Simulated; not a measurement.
Wanted: a low index with the onset over 4 eV, as computed with an electronic-structure code, r2SCAN, independent particles, without spin-orbit coupling.

Which candidate fits best?
A. BaS (Fm-3m)
B. GaAs (F-43m)
C. ZnInGaO4 (R3m)
D. BaTiO3 (P4mm)
E. KMgF3 (Pm-3m)

E. KMgF3: onset 8.58 eV, n(1550 nm) = 1.44, ε∞ 2.06; BaTiO3: onset 2.45 eV, n(1550 nm) = 2.46, ε∞ 5.94/5.79; ZnInGaO4: onset 1.65 eV, n(1550 nm) = 2.07, ε∞ 4.22/4.21; GaAs: onset 1.13 eV, n(1550 nm) = 3.50, ε∞ 11.57; BaS: onset 2.66 eV, n(1550 nm) = 2.18, ε∞ 4.69. Onset means α over 10⁴ cm⁻¹ along the first axis, or the direct gap if that lies higher, at a semilocal gap, which is as a rule too small; an indirect gap lets a real crystal absorb weakly lower down.

Measured cost of this study's runs, whether or not they are used above, on shared hosts:

| run | level | formula | atoms | k-mesh | cutoff | dense mesh | hardware | wall time |
| --- | --- | --- | --- | --- | --- | --- | --- | --- |
| SCF and bands | PBE | BaTiO3 | 5 | 6×6×6 | 420 eV | – | 4 threads of Intel Xeon Platinum 8559C (Emerald Rapids) | 2.2 s |
| SCF and optical response | r2SCAN | BaTiO3 | 5 | 6×6×6 | 500 eV | 6×6×6 | 4 threads of Intel Xeon Platinum 8559C (Emerald Rapids) | 26 s |
| SCF and bands | r2SCAN | KMgF3 | 5 | 6×6×6 | 500 eV | – | 4 threads of Intel Xeon at 2.50GHz (Skylake/Cascade Lake) | 5.5 s |
| SCF and optical response | r2SCAN | KMgF3 | 5 | 6×6×6 | 500 eV | 6×6×6 | 4 threads of Intel Xeon at 2.50GHz (Skylake/Cascade Lake) | 24 s |
| SCF and bands | PBE | ZnInGaO4 | 7 | 8×8×8 | 420 eV | – | 4 threads of Arm Neoverse V1 | 12 s |
| SCF and optical response | r2SCAN | ZnInGaO4 | 7 | 8×8×8 | 500 eV | 8×8×8 | 4 threads of Arm Neoverse V1 | 2 min |
| SCF and bands | PBE | GaAs | 2 | 7×7×7 | 420 eV | – | 4 threads of Intel Xeon Platinum 8488C (Sapphire Rapids) | 2.3 s |
| SCF and optical response | r2SCAN | GaAs | 2 | 7×7×7 | 500 eV | 8×8×8 | 4 threads of Intel Xeon Platinum 8488C (Sapphire Rapids) | 7.8 s |
| SCF and bands | PBE | BaS | 2 | 6×6×6 | 420 eV | – | 4 threads of AMD EPYC 9R14 (Zen 4) | 0.57 s |
| SCF and optical response | r2SCAN | BaS | 2 | 6×6×6 | 500 eV | 8×8×8 | 4 threads of AMD EPYC 9R14 (Zen 4) | 6.9 s |
